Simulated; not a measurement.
# SnClF3 (model structure): what the settings do to the optical spectrum

How far do the settings move the optical read-outs of SnClF3 (model structure)? The structure is a model built here, which may or may not match a known phase.

Method: DFT, PBE, plane-wave PAW, default files, scalar-relativistic, independent-particle optical response without local fields.

## (1) Set-up

The cell holds 5 atoms: 1 Sn, 1 Cl and 3 F. Cell: a = 4.497 Å, b = 6.360 Å, c = 32.147 Å, α = 90.0°, β = 90.0°, γ = 45.0°. The F of the upper face replaced by Cl in a single layer of SnF4. Vacuum lies along c. The height across the vacuum is the one that the program set for its solve, not the one typed.

## (2) Relaxation

The structure was built or cut out here, so it is relaxed before any spectrum is computed.

This step: DFT, PBE, plane-wave PAW, default files, scalar-relativistic, relaxation.

The input, input.yaml:

```yaml
crystal:
  lattice:
    - [4.4969346, 0.0, 0.0]
    - [4.4969346, 4.4969346, 0.0]
    - [0.0, 0.0, 19.75882]
  atoms:
    - { symbol: Sn, position: [0.0, 0.0, 0.5] }
    - { symbol: Cl, position: [0.0, 0.0, 0.60561414] }
    - { symbol: F, position: [0.5, 0.5, 0.5] }
    - { symbol: F, position: [0.5, 0.0, 0.5] }
    - { symbol: F, position: [0.0, 0.0, 0.39438586] }
  periodic: [true, true, false]
kpoints:
  mp_grid: { grid: [8, 8, 1] }
scf:
  occupations: { method: fermi_dirac, width: 0.05 }
hamiltonian:
  xc: pbe
  pseudopotentials: { kind: paw }
output:
  forces: true
  stress: true
relax:
  f_tol: 0.02
  max_steps: 50
  cell: {}
```

On the command line:

```bash
dft run input.yaml --threads 4 --pin off --max-ram 8192MiB --backend cpu --events-out ev --progress --plain --runs-dir out
```

Numbers of over 12 decimals in the logs are rounded to 6 here.

The program printed:

```text
[...]
cell:  # Å, volume = 566.4311 Å³
    - [4.197606, 0, 0.0]
    - [4.197606, 4.197606, 0.0]
    - [0.0, 0.0, 32.147243]
  atoms:
    - { symbol: Sn, position: [-2.739801608231182e-18, 0, 0.305345] }
    - { symbol: Cl, position: [6.633230464079725e-18, 0, 0.377007] }
    - { symbol: F, position: [0.500000, 0.500000, 0.303859] }
    - { symbol: F, position: [0.500000, 0, 0.303859] }
    - { symbol: F, position: [5.713669319030886e-18, 0, 0.246517] }
[key lines of the parts left out:]
SCF converged after 8 iterations
Free energy (F): -9530.546573 eV
Fermi energy:    -7.474265 eV
P = ½ c Tr σ = -0.0196 N/m
```

Run time: 32 s. Hardware: 4 threads of Intel Xeon Platinum 8488C (Sapphire Rapids), shared host; peak memory 1 GiB; 2 min of CPU time.

With the open boundary the program solves in a cell lengthened to 32.1 Å along the normal; volumes below are of that cell.

Relaxation path:

| step | energy less that of the first step (eV) | largest force component (eV/Å) | volume (Å³) |
| --- | --- | --- | --- |
| 1 | 0.0000 | 7.9083 | 650.10 |
| 2 | -1.1244 | 1.0026 | 605.24 |
| 3 | -1.2406 | 0.3842 | 575.01 |
| 4 | -1.2500 | 0.1695 | 567.50 |
| 5 | -1.2499 | 0.0478 | 568.75 |
| 6 | -1.2499 | 0.0072 | 569.03 |
| 7* | -1.2340 | 0.0102 | 569.03 |
| 8 | -1.2359 | 0.0005 | 566.43 |
| 9* | -1.2348 | 0.0008 | 566.43 |

Relaxation steps marked * repeat the geometry before them on a plane-wave basis chosen anew for their cell, so energy and pressure can jump there.

The run keeps the 8 symmetry operations that it works with, so distortions that break them were not tested.

```
cell as run  before  after  change
      a (Å)   4.497  4.198  -6.7 %
      b (Å)   6.360  5.936  -6.7 %
```

The atoms that moved most (Å, along periodic axes as changes of fractional coordinates times the final cell, across vacuum about the mean position):

| atom | dx | dy | dz | length |
| --- | --- | --- | --- | --- |
| Cl2 | 0.000 | 0.000 | 0.154 | 0.154 |
| F5 | 0.000 | 0.000 | 0.132 | 0.132 |
| F4 | 0.000 | 0.000 | -0.111 | 0.111 |
| F3 | 0.000 | 0.000 | -0.111 | 0.111 |
| Sn1 | 0.000 | 0.000 | -0.063 | 0.063 |

The relaxation ends with a largest force component of 7.6e-4 eV/Å.

## (3) Spectrum

With the density converged, the vertical transitions are summed over the zone.

This step: DFT, PBE, plane-wave PAW, default files, scalar-relativistic, independent-particle optical response without local fields.

The input, input.yaml:

```yaml
crystal:
  lattice:
    - [4.1976061666, 0.0, 0.0]
    - [4.1976061666, 4.1976061666, 0.0]
    - [0.0, 0.0, 32.1472431269]
  atoms:
    - { symbol: Sn, position: [0.0, 0.0, 0.3053448668] }
    - { symbol: Cl, position: [0.0, 0.0, 0.3770074709] }
    - { symbol: F, position: [0.5, 0.5, 0.3038589958] }
    - { symbol: F, position: [0.5, 0.0, 0.3038589958] }
    - { symbol: F, position: [0.0, 0.0, 0.2465171102] }
  periodic: [true, true, false]
kpoints:
  mp_grid: { grid: [9, 9, 1] }
scf:
  occupations: { method: fixed }
hamiltonian:
  xc: pbe
  pseudopotentials: { kind: paw }
output:
  optics:
    e_range: [0, 12]
    de: 0.05
    sigma: 0.1
    nscf_kmesh: { grid: [12, 12, 1] }
    bands: { spectra_wanted_up_to: 12 }
```

The program printed:

```text
[...]
Crystal: 5 atoms, lattice volume = 566.431 Å³
Basis set: ecut = 420 eV, 10919 PW (Γ)
Bands: 26, of which v1, the nominal top of the filled ones, is band 21 counted from 1 (20 counted from 0)
[...]
k-points: 15 of 81
[...]
SCF 1 converged in 12 iterations: F = -9530.546380 eV  dr2 = 1.18e-12
[...]
SCF converged after 12 iterations
Free energy (F): -9530.546380 eV
[...]
Fermi energy:    -8.946876 eV
[...]
(head of the table of spectra)
# eps_inf(xx yy zz) = 1.268762 1.268762 1.395404
# eps_inf_bands = all
# eps_inf_summed_bands(xx yy zz) = 1.224877 1.224877 1.354024
# eps_inf_completed(xx yy zz) = 1.268762 1.268762 1.395404
# k_sum = mesh_cells
# eps2_relative_error = 0.0011
# eps_inf_relative_error = 0.0067
# f_sum_n_eff(xx yy zz) = 12.437333 12.437333 12.562676 of n_electrons = 42.000000
# f_sum_n_eff_momentum_only(xx yy zz) = 12.937588 12.937588 13.683833
# n_bands = 56
# n_bands_set_by = photon_energy
# valid_up_to_ev = 15.846476
# evaluated_top_ev = 40.850000
# all_electron_strengths = true
# band_completion = completed
# lanczos_steps = 11
# wanted_up_to_ev = 12.000000
# change_inside_cells = 0.0017 (estimated)
```

Run time: 46 s. Hardware: 4 threads; peak memory 1.7 GiB; 3 min of CPU time.

Numbers from this step:

| Item | Value |
| --- | --- |
| static polarisability along x | 0.6875 Å |
| onset (0.5 % absorbance, or the direct gap if higher) | 4.193 eV |
| strongest absorbance peak | 11.69 eV |
| peak absorbance | 10.39 % |
| least direct gap on the mesh | 2.862 eV |
| bands summed | 56 |
| spectra valid up to | 15.85 eV |
| program's estimate of the k-sum error in Im epsilon | 0.11 % |
| electrons in the f-sum | 12.44 |

The absorbance of the free sheet, E ∥ x or y has structure finer than the step of the table below, so its rows give means over 0.5 eV, whole bins alone (the curve runs from 0 to 12 eV). Peaks (eV: height): 5.95: 2.77, 9.00: 8.99, 9.65: 8.53, 10.60: 6.38, 11.70: 10.4.

Absorbance of the free sheet, E ∥ x or y against photon energy; means over each step:

```
photon energy (eV)  absorbance of the free sheet, E ∥ x or y (%)
               2.5                                        9.3e-4
               3.0                                         0.152
               3.5                                         0.125
               4.0                                         0.317
               4.5                                         0.479
               5.0                                         0.423
               5.5                                          1.32
               6.0                                          2.48
               6.5                                          1.54
               7.0                                         0.531
               7.5                                         0.496
               8.0                                         0.896
               8.5                                          5.19
               9.0                                          7.85
               9.5                                          6.90
              10.0                                          4.57
              10.5                                          5.81
              11.0                                          5.97
              11.5                                          7.32
```

## (4) Sum at the mesh points, 12×12×1

Without k·p interpolation the sum runs over the mesh points alone, as most programs do it; it is cheaper and noisier.

Changes to input.yaml since step 3:

```diff
@@ -25,2 +25,3 @@
     nscf_kmesh: { grid: [12, 12, 1] }
+    kdotp_interpolation: "off"
     bands: { spectra_wanted_up_to: 12 }
```

The program printed:

```text
[...]
Crystal: 5 atoms, lattice volume = 566.431 Å³
Basis set: ecut = 420 eV, 10919 PW (Γ)
Bands: 26, of which v1, the nominal top of the filled ones, is band 21 counted from 1 (20 counted from 0)
[...]
k-points: 15 of 81
[...]
SCF 1 converged in 12 iterations: F = -9530.546380 eV  dr2 = 1.18e-12
[...]
SCF converged after 12 iterations
Free energy (F): -9530.546380 eV
[...]
Fermi energy:    -8.946876 eV
[...]
(head of the table of spectra)
# eps_inf(xx yy zz) = 1.268676 1.268676 1.395396
# eps_inf_bands = all
# eps_inf_summed_bands(xx yy zz) = 1.224785 1.224785 1.354008
# eps_inf_completed(xx yy zz) = 1.268676 1.268676 1.395396
# k_sum = mesh_points (output.optics.kdotp_interpolation: off)
# eps_inf_relative_error = 0.0025
# f_sum_n_eff(xx yy zz) = 12.423392 12.423392 12.554422 of n_electrons = 42.000000
# f_sum_n_eff_momentum_only(xx yy zz) = 12.917360 12.917360 13.675027
# n_bands = 56
# n_bands_set_by = photon_energy
# valid_up_to_ev = 15.846476
# evaluated_top_ev = 40.750000
# all_electron_strengths = true
# band_completion = completed
# lanczos_steps = 10
# wanted_up_to_ev = 12.000000
```

Wall time 32 s (4 threads); peak memory 1.5 GiB.

Numbers from this step:

```
static polarisability along x : 0.6873 Å
electrons in the f-sum        : 12.42
```

The sum runs over mesh points 0.18 Å⁻¹ apart with no interpolation, so peaks are partly noise of the mesh and static values carry its error.

The absorbance of the free sheet has structure finer than the step of the table below, so its rows give means over 0.25 eV, whole bins alone (the curve runs from 0 to 12 eV). Peaks (eV: height): base run 5.950: 2.77, 9.000: 8.99, 9.650: 8.53, 10.600: 6.38, 11.700: 10.4; sum at the mesh points, 12×12×1 5.900: 2.86, 8.750: 8.49, 9.250: 9.72, 9.750: 8.33, 10.400: 6.55, 11.000: 7.03, 11.750: 10.6.

The runs together. The absorbance of the free sheet by photon energy; means over each step:

| photon energy (eV) | base run (%) | sum at the mesh points, 12×12×1 (%) |
| --- | --- | --- |
| 2.50 | 1.9e-5 | 2.6e-5 |
| 2.75 | 0.0349 | 0.0342 |
| 3.00 | 0.186 | 0.187 |
| 3.25 | 0.158 | 0.150 |
| 3.50 | 0.123 | 0.134 |
| 3.75 | 0.110 | 0.112 |
| 4.00 | 0.329 | 0.311 |
| 4.25 | 0.512 | 0.535 |
| 4.50 | 0.482 | 0.490 |
| 4.75 | 0.422 | 0.381 |
| 5.00 | 0.416 | 0.477 |
| 5.25 | 0.495 | 0.441 |
| 5.50 | 1.35 | 1.34 |
| 5.75 | 2.24 | 2.29 |
| 6.00 | 2.65 | 2.59 |
| 6.25 | 1.94 | 1.97 |
| 6.50 | 1.55 | 1.55 |
| 6.75 | 1.10 | 1.08 |
| 7.00 | 0.504 | 0.547 |
| 7.25 | 0.233 | 0.225 |
| 7.50 | 0.392 | 0.388 |
| 7.75 | 1.02 | 1.01 |
| 8.00 | 0.882 | 0.891 |
| 8.25 | 1.28 | 1.28 |
| 8.50 | 5.94 | 5.92 |
| 8.75 | 7.48 | 7.77 |
| 9.00 | 8.44 | 7.42 |
| 9.25 | 6.43 | 8.16 |
| 9.50 | 6.60 | 5.14 |
| 9.75 | 7.21 | 7.70 |
| 10.00 | 4.14 | 4.10 |
| 10.25 | 4.37 | 4.39 |
| 10.50 | 6.07 | 6.14 |
| 10.75 | 6.05 | 5.61 |
| 11.00 | 6.16 | 6.79 |
| 11.25 | 5.28 | 5.01 |
| 11.50 | 7.08 | 6.68 |
| 11.75 | 9.74 | 10.2 |

The static polarisability hardly moves (0.6875 to 0.6873 Å) and the least direct gap stays at 2.86 eV, in 68 % of the base run's time.

## (5) Scissors of 0.8 eV

A scissors shift moves all empty bands up rigidly, as a cheap stand-in for the quasiparticle correction.

Changes to input.yaml since step 4:

```diff
@@ -24,4 +24,4 @@
     sigma: 0.1
+    scissors: 0.8
     nscf_kmesh: { grid: [12, 12, 1] }
-    kdotp_interpolation: "off"
     bands: { spectra_wanted_up_to: 12 }
```

The program printed:

```text
[...]
Crystal: 5 atoms, lattice volume = 566.431 Å³
Basis set: ecut = 420 eV, 10919 PW (Γ)
Bands: 26, of which v1, the nominal top of the filled ones, is band 21 counted from 1 (20 counted from 0)
[...]
k-points: 15 of 81
[...]
SCF 1 converged in 12 iterations: F = -9530.546380 eV  dr2 = 1.18e-12
[...]
SCF converged after 12 iterations
Free energy (F): -9530.546380 eV
[...]
Fermi energy:    -8.946876 eV
[...]
(head of the table of spectra)
# eps_inf(xx yy zz) = 1.249366 1.249366 1.359259
# eps_inf_bands = all
# eps_inf_summed_bands(xx yy zz) = 1.200676 1.200676 1.314926
# eps_inf_completed(xx yy zz) = 1.249366 1.249366 1.359259
# k_sum = mesh_cells
# eps2_relative_error = 0.0012
# eps_inf_relative_error = 0.0069
# f_sum_n_eff(xx yy zz) = 11.553520 11.553520 11.897701 of n_electrons = 42.000000
# f_sum_n_eff_momentum_only(xx yy zz) = 12.006582 12.006582 13.049966
# n_bands = 50
# n_bands_set_by = photon_energy
# valid_up_to_ev = 15.643971
# evaluated_top_ev = 40.950000
# all_electron_strengths = true
# band_completion = completed
# lanczos_steps = 11
# wanted_up_to_ev = 12.000000
# change_inside_cells = 0.0015 (estimated)
```

It took 42 s on 4 threads; peak memory 1.7 GiB.

This step gave:

- static polarisability along x: 0.6379 Å
- onset (0.5 % absorbance, or the direct gap if higher): 4.841 eV
- strongest absorbance peak: 9.785 eV
- peak absorbance: 9.737 %
- least direct gap on the mesh: 3.662 eV
- bands summed: 50
- spectra valid up to: 15.64 eV
- program's estimate of the k-sum error in Im epsilon: 0.12 %
- electrons in the f-sum: 11.55

The absorbance of the free sheet has structure finer than the step of the table below, so its rows give means over 0.5 eV, whole bins alone (the curve runs from 0 to 12 eV). Peaks (eV: height): base run 5.95: 2.77, 9.00: 8.99, 9.65: 8.53, 10.60: 6.38, 11.70: 10.4; scissors of 0.8 eV 6.75: 3.13, 9.80: 9.71, 10.45: 9.17, 11.40: 6.83.

The runs together. Absorbance of the free sheet against photon energy; means over each step:

| photon energy (eV) | base run (%) | scissors of 0.8 eV (%) |
| --- | --- | --- |
| 2.5 | 9.3e-4 | 0 |
| 3.0 | 0.152 | 0 |
| 3.5 | 0.125 | 0.0533 |
| 4.0 | 0.317 | 0.209 |
| 4.5 | 0.479 | 0.150 |
| 5.0 | 0.423 | 0.562 |
| 5.5 | 1.32 | 0.510 |
| 6.0 | 2.48 | 0.598 |
| 6.5 | 1.54 | 2.35 |
| 7.0 | 0.531 | 2.38 |
| 7.5 | 0.496 | 1.34 |
| 8.0 | 0.896 | 0.334 |
| 8.5 | 5.19 | 0.906 |
| 9.0 | 7.85 | 1.72 |
| 9.5 | 6.90 | 7.97 |
| 10.0 | 4.57 | 7.62 |
| 10.5 | 5.81 | 7.21 |
| 11.0 | 5.97 | 4.74 |
| 11.5 | 7.32 | 6.54 |

The static polarisability goes from 0.688 to 0.638 Å, the least direct gap goes from 2.86 to 3.66 eV and the onset goes from 4.19 to 4.84 eV, at about the same cost.

## (6) Another setting tried

In this try the input is made faulty on purpose, to show what that does.

Changes to input.yaml since step 5:

```diff
@@ -16,2 +16,3 @@
   occupations: { method: fixed }
+  max_iter: 60
 hamiltonian:
@@ -24,4 +25,4 @@
     sigma: 0.1
-    scissors: 0.8
     nscf_kmesh: { grid: [12, 12, 1] }
     bands: { spectra_wanted_up_to: 12 }
+    eta: 0.1
```

The program printed:

```text
Error: YAML parse error: error: line 28 column 5: unknown field `eta`, expected one of e_range, de, sigma, scheme, scissors, drude_damping, nscf_kmesh, kdotp_interpolation, bands, direct_gap_floor, off_mesh_gap_check, smearing_carriers
  --> <input>:28:5
   |
26 |     nscf_kmesh: { grid: [12, 12, 1] }
27 |     bands: { spectra_wanted_up_to: 12 }
28 |     eta: 0.1
   |     ^ unknown field `eta`, expected one of e_range, de, sigma, scheme, scissors, drude_damping, nscf_kmesh, kdotp_interpolation, bands, direct_gap_floor, off_mesh_gap_check, smearing_carriers
```

Wall time 0.02 s (4 threads); peak memory 0.028 GiB.

The run ended with an error.

The program's message: “Error: YAML parse error: error: line 28 column 5: unknown field `eta`, expected one of e_range, de, sigma, scheme, scissors, drude_damping, nscf_kmesh, kdotp_interpolation, bands, direct_gap_floor, of …”

The change that led to it: output.optics.eta = 0.1.

The base run's input doesn't have this fault.

(Part 1 of 2 ends here.)

[Logs are printed without paths, hosts, clocks, repeated set-up lines and the standing remarks that a program may print on its own settings, such as how far it seeks lower states.]

[Hosts, paths, dates, database ids (printed as entryN), source tags and the programs' standing remarks are cut or masked in the printed files.]
